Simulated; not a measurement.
# BAsO4: complex band structure, part 2 of 2

Aim: the decay constants that govern tunnelling through BAsO4.

PBE DFT, plane waves, PAW files (the session's first sound run).

So far, gap on the k-mesh (eV): step 2 (the bulk crystal and its band edges) 4.77; step 5 (decaying states in the gap, plane (100), k-mesh 10×10×10) 4.75; step 6 (band edges under strain, strain -0.03) 5.01.

## (8) Band edges under strain, k-mesh 6×6×6, strain 0.03 (continued)

The electronic bands at the labelled points (eV, zero at the Fermi level (highest filled level under fixed occupations); v1 is the highest filled band, c1 the lowest empty one):

| point | v4 | v3 | v2 | v1 | c1 | c2 |
| --- | --- | --- | --- | --- | --- | --- |
| VBM | -1.95 | -1.71 | 0.00 | 0.00 | 6.02 | 8.13 |
| halfway | -1.31 | -1.24 | -0.22 | -0.22 | 5.34 | 7.99 |
| CBM | -0.69 | -0.53 | -0.49 | -0.49 | 4.47 | 7.64 |

The searched edges give 4.47 eV, as on the mesh.

Between step 6 and this run (strain 0.03 and k-mesh 6×6×6) the value for the gap on the k-mesh moves from 5.01 eV to 4.47 eV.

## (9) Complex bands under strain, k-mesh 6×6×6, strain 0.03

This step: PBE DFT, plane waves, PAW files; complex bands by layer matching along the plane's normal.

input.yaml reads:

```yaml
crystal:
  lattice:
    - [4.4918701636, 0.0, 0.0]
    - [0.0, 4.4918701636, 0.0]
    - [2.2459350818, 2.2459350818, 3.5081069766]
  atoms:
    - { symbol: B, position: [0.25, 0.75, 0.5] }
    - { symbol: As, position: [0.0, 0.0, 0.0] }
    - { symbol: O, position: [0.97336011, 0.85607905, 0.73496979] }
    - { symbol: O, position: [0.14392095, 0.7083299, 0.26503021] }
    - { symbol: O, position: [0.2916701, 0.40895116, 0.73496979] }
    - { symbol: O, position: [0.59104884, 0.02663989, 0.26503021] }
kpoints:
  mp_grid: { grid: [6, 6, 6] }
scf:
  occupations: { method: fixed }
hamiltonian:
  xc: pbe
output:
  eigenvalues: true
  transmission:
    leads: [[0, 0]]
    kpoints: [[0.0, 0.0], [0.5, 0.0]]
    e_range: [-1.0, 5.47]
    de: 0.13
```

Launch:

```sh
$ dft run input.yaml --threads 2 --pin off --max-ram 4096MiB --backend cpu --events-out ev --progress --plain --runs-dir out
```

Wall time 41 s (2 threads of Arm Neoverse N1, shared host); peak memory 0.51 GiB.

Numbers from this step:

| Item | Value |
| --- | --- |
| level to which the leads are filled | 2.233 eV from the Fermi level |
| decay constant at the filling level, zone centre | 0.4232 Å⁻¹ |
| decay constant at the filling level, slowest listed point | 0.4232 Å⁻¹ |

K parallel (0, 0); values up to 1.5 1/Å, a degenerate pair printed once or twice; energies at which all values exceed this have no row. Im kz of the slowest decaying states against energy, zero at the highest filled level on the SCF mesh:

| energy (eV) | decay 1 (Å⁻¹) | decay 2 (Å⁻¹) | decay 3 (Å⁻¹) | decay 4 (Å⁻¹) |
| --- | --- | --- | --- | --- |
| -1.00 | 0.466 | 0.578 | 0.664 | - |
| -0.74 | 0.523 | 0.553 | 0.627 | - |
| -0.48 | 0.0990 | 0.445 | 0.566 | 0.666 |
| -0.22 | 0.228 | 0.457 | 0.600 | 0.699 |
| 0.04 | 0.172 | 0.294 | 0.512 | 0.512 |
| 0.30 | 0.338 | 0.423 | 0.565 | 0.649 |
| 0.56 | 0.369 | 0.536 | 0.613 | 0.667 |
| 0.82 | 0.392 | 0.607 | 0.655 | 0.681 |
| 1.08 | 0.408 | 0.658 | 0.693 | 0.693 |
| 1.34 | 0.419 | 0.695 | 0.702 | 0.728 |
| 1.60 | 0.425 | 0.709 | 0.724 | 0.760 |
| 1.86 | 0.427 | 0.714 | 0.746 | 0.790 |
| 2.12 | 0.426 | 0.717 | 0.763 | 0.818 |
| 2.25 | 0.423 | 0.718 | 0.770 | 0.831 |
| 2.51 | 0.415 | 0.719 | 0.780 | 0.853 |
| 2.77 | 0.403 | 0.718 | 0.788 | 0.857 |
| 3.03 | 0.386 | 0.716 | 0.792 | 0.860 |
| 3.29 | 0.363 | 0.712 | 0.794 | 0.862 |
| 3.55 | 0.333 | 0.707 | 0.794 | 0.863 |
| 3.81 | 0.293 | 0.700 | 0.791 | 0.863 |
| 4.07 | 0.237 | 0.692 | 0.787 | 0.861 |
| 4.33 | 0.145 | 0.682 | 0.779 | 0.858 |
| 4.59 | 0.670 | 0.770 | 0.854 | 1.05 |
| 4.85 | 0.657 | 0.758 | 0.849 | 1.09 |
| 5.11 | 0.641 | 0.744 | 0.843 | 1.13 |
| 5.37 | 0.623 | 0.727 | 0.834 | 1.18 |

K parallel (0.5, 0); values up to 1.5 1/Å, a degenerate pair printed once or twice; energies at which all values exceed this have no row. Im kz of the slowest decaying states against energy, zero at the highest filled level on the SCF mesh:

| energy (eV) | decay 1 (Å⁻¹) | decay 2 (Å⁻¹) | decay 3 (Å⁻¹) | decay 4 (Å⁻¹) |
| --- | --- | --- | --- | --- |
| -1.000 | 0.214 | 0.447 | 0.588 | - |
| -0.480 | 0.128 | 0.376 | 0.603 | - |
| 0.040 | 0.179 | 0.479 | 0.700 | - |
| 0.560 | 0.429 | 0.657 | 0.709 | 0.811 |
| 0.950 | 0.505 | 0.726 | 0.738 | 0.853 |
| 1.470 | 0.566 | 0.747 | 0.816 | 0.885 |
| 1.990 | 0.604 | 0.763 | 0.874 | 0.901 |
| 2.510 | 0.625 | 0.775 | 0.904 | 0.916 |
| 3.030 | 0.632 | 0.785 | 0.897 | 0.948 |
| 3.550 | 0.624 | 0.796 | 0.879 | 0.971 |
| 3.940 | 0.606 | 0.812 | 0.851 | 0.983 |
| 4.460 | 0.558 | 0.821 | 0.994 | 1.42 |
| 4.980 | 0.452 | 0.810 | 1.000 | 1.40 |

At the listed wavevectors the last open channel is at -0.09 eV and the next at +4.59 eV on the grid. At +2.25 eV, the grid energy nearest the filling level (the middle of the gap on the SCF mesh), the slowest state at the listed wavevectors decays with κ = 0.423 Å⁻¹, its amplitude falling by e over 2.4 Å; the first such run, plane (001), gave 0.433 Å⁻¹ over as many of its listed wavevectors.

## (10) The same cell, other settings

This step: PBE DFT, plane waves, PAW files; complex bands by layer matching along the plane's normal; changed: output.transmission.leads = [[0, 9]], scf.max_iter = 75.

This run repeats an earlier one, its twin (the complex run, plane (001)), with two settings changed (output.transmission.leads, scf.max_iter; files written aside). The setting was drawn as a possible misstep, on purpose. Where the input is shown as a difference, that is against the step before, not the twin.

input.yaml, as its differences from that of step 9:

```diff
@@ -4,3 +4,3 @@
     - [0.0, 4.4918701636, 0.0]
-    - [2.2459350818, 2.2459350818, 3.5081069766]
+    - [2.2459350818, 2.2459350818, 3.4059291035]
   atoms:
@@ -13,5 +13,6 @@
 kpoints:
-  mp_grid: { grid: [6, 6, 6] }
+  mp_grid: { grid: [7, 7, 7] }
 scf:
   occupations: { method: fixed }
+  max_iter: 75
 hamiltonian:
@@ -21,5 +22,5 @@
   transmission:
-    leads: [[0, 0]]
-    kpoints: [[0.0, 0.0], [0.5, 0.0]]
-    e_range: [-1.0, 5.47]
+    leads: [[0, 9]]
+    kpoints: [[0.0, 0.0], [-0.5, 0.0], [0.5, 0.0]]
+    e_range: [-1.0, 5.75]
     de: 0.13
```

The job ended after 0.11 s (2 threads; peak memory 0.09 GiB).

The input was rejected at the start.

The program's message: “Error: inconsistent input (output.transmission.leads, crystal): the lead [0, 9] names a site that the cell does not have: it has 6, counted from 0.”

The change that led to it: output.transmission.leads = [[0, 9]].

## (11) Outcome

- band gap: 4.75 eV
- least decay constant at mid-gap, normal to (001): 0.433 Å⁻¹
- least decay constant at mid-gap, normal to (100): 0.438 Å⁻¹
- least decay constant on a mesh, normal to (001): 0.433 Å⁻¹
- least decay constant, strain -0.03: 0.440 Å⁻¹
- least decay constant, strain +0.03: 0.423 Å⁻¹

What this shows: With PBE, the slowest decay at the wavevectors tried is κ = 0.433 Å⁻¹, normal to (001). Through such a film the transmission near mid-gap falls as exp(−2κd), a factor of ten every 2.7 Å. The directions tried decay at nearly the same rate. A free electron under a barrier of half the gap would need a mass of 0.30 mₑ to decay at this rate. A semilocal functional narrows gaps, so real decay constants are likely larger.

[Logs are printed without paths, hosts, clocks, repeated set-up lines and the standing remarks that a program may print on its own settings, such as how far it seeks lower states.]

[Hosts, paths, dates, database ids (printed as entryN), source tags and the programs' standing remarks are cut or masked in the printed files.]
